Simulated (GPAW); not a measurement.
The Ti K edge of atom 2 in BaTiO3 (P4mm), with 1 O at 1.89 Å, 4 O at 2.00 Å and 1 O at 2.13 Å (distorted octahedral, site symmetry 4mm), was computed in 2 ways: full core hole (charged cell) and no core hole. Program and functional: GPAW, LDA + U, Gaussian full width 0.94 eV up to 4 eV, rising linearly to 3.5 eV at 25 eV; cells of 5 and 10 atoms (the run without a hole in the smaller).

Each run is counted from its own lowest empty level or Fermi level and scaled to a mean of 1 over its first 20 eV.

| E (eV) | run 1 | run 2 |
| --- | --- | --- |
| -2.00 | 0.00 | 0.00 |
| -1.25 | 0.00 | 0.00 |
| -0.50 | 0.00 | 0.00 |
| 0.25 | 0.02 | 0.01 |
| 1.00 | 0.04 | 0.01 |
| 1.75 | 0.09 | 0.08 |
| 2.50 | 0.18 | 0.24 |
| 3.25 | 0.43 | 0.11 |
| 4.00 | 0.41 | 0.03 |
| 4.75 | 0.48 | 0.39 |
| 5.50 | 0.31 | 0.58 |
| 6.25 | 0.16 | 0.21 |
| 7.00 | 0.15 | 0.17 |
| 7.75 | 0.11 | 0.22 |
| 8.50 | 0.11 | 0.20 |
| 9.25 | 0.12 | 0.17 |
| 10.00 | 0.26 | 0.16 |
| 10.75 | 0.72 | 0.23 |
| 11.50 | 1.49 | 0.47 |
| 12.25 | 2.08 | 1.13 |
| 13.00 | 2.15 | 2.03 |
| 13.75 | 2.05 | 2.57 |
| 14.50 | 1.97 | 2.64 |
| 15.25 | 1.88 | 2.52 |
| 16.00 | 1.81 | 2.32 |
| 16.75 | 1.88 | 2.09 |
| 17.50 | 2.05 | 1.97 |
| 18.25 | 2.13 | 2.05 |
| 19.00 | 2.03 | 2.22 |
| 19.75 | 1.85 | 2.25 |
| 20.50 | 1.71 | 2.09 |
| 21.25 | 1.71 | 1.88 |
| 22.00 | 1.83 | 1.75 |
| 22.75 | 1.95 | 1.74 |
| 23.50 | 2.01 | 1.81 |
| 24.25 | 2.05 | 1.91 |
| 25.00 | 2.11 | 2.00 |
| 25.75 | 2.13 | 2.05 |
| 26.50 | 2.06 | 2.06 |
| 27.25 | 1.89 | 1.99 |
| 28.00 | 1.67 | 1.84 |
| 28.75 | 1.50 | 1.63 |
| 29.50 | 1.41 | 1.44 |
| 30.25 | 1.39 | 1.31 |
| 31.00 | 1.39 | 1.24 |
| 31.75 | 1.37 | 1.22 |

The database entry behind the starting cell differs from later determinations by our own check (c/a about 0.6 % short), so it need not match the best structure at ambient conditions.

Q: Which run is which?

Run 1: no core hole (area from −2 to 6 eV 1.5, main maxima 4.8 eV (0.48), 12.7 eV (2.17), 18.2 eV (2.13) and 25.7 eV (2.14)). Run 2: full core hole (charged cell) (area from −2 to 6 eV 1.1, main maxima 2.5 eV (0.24), 5.3 eV (0.63), 14.3 eV (2.65), 19.5 eV (2.26) and 26.2 eV (2.06)). With each curve scaled to its own mean, the area from −2 to 6 eV with the hole is 1.1 against 1.5, and the centre of weight from −1 to 20 eV moves by +0.6 eV (first and strongest maxima below 20 eV: 4.8 eV (0.48), 12.7 eV (2.17) and 18.2 eV (2.13) without the hole, 2.5 eV (0.24), 5.3 eV (0.63), 14.3 eV (2.65) and 19.5 eV (2.26) with it): the weight at the onset falls. The hole also narrows the gap from 2.0 to 0.8 eV by pulling down the level that sets the zero, so features seem to sit higher above it.

What the underlying runs cost (GPAW, LDA+U, BaTiO3, cutoff 500 eV), all on 4 MPI ranks of Intel Xeon Platinum 8488C (Sapphire Rapids), shared host:

| run | atoms | k-mesh | spectrum's k-mesh | empty bands | core hole | wall time |
| --- | --- | --- | --- | --- | --- | --- |
| SCF | 5 | 6×6×6 | – | – | – | 12 s |
| core-level spectrum | 5 | 6×6×6 | 6×6×6 | 47 | – | 22 s |
| core-level spectrum | 10 | 5×5×5 | 6×6×6 | 90 | FCH | 95 s |

[Hosts, paths, dates, database ids (printed as entryN), source tags and the programs' standing remarks are cut or masked in the printed files.]

[Lists of maxima count a maximum above −3 eV only where it reaches 4 % of the highest in the window and stands out from its surroundings by 2 % of it (1.5 % where it reaches 55 %); shoulders and weaker maxima are passed over, and of the rest the first, up to two pre-edge ones and the few strongest are named.]

[This study's Quantum ESPRESSO runs used version 7.5.]
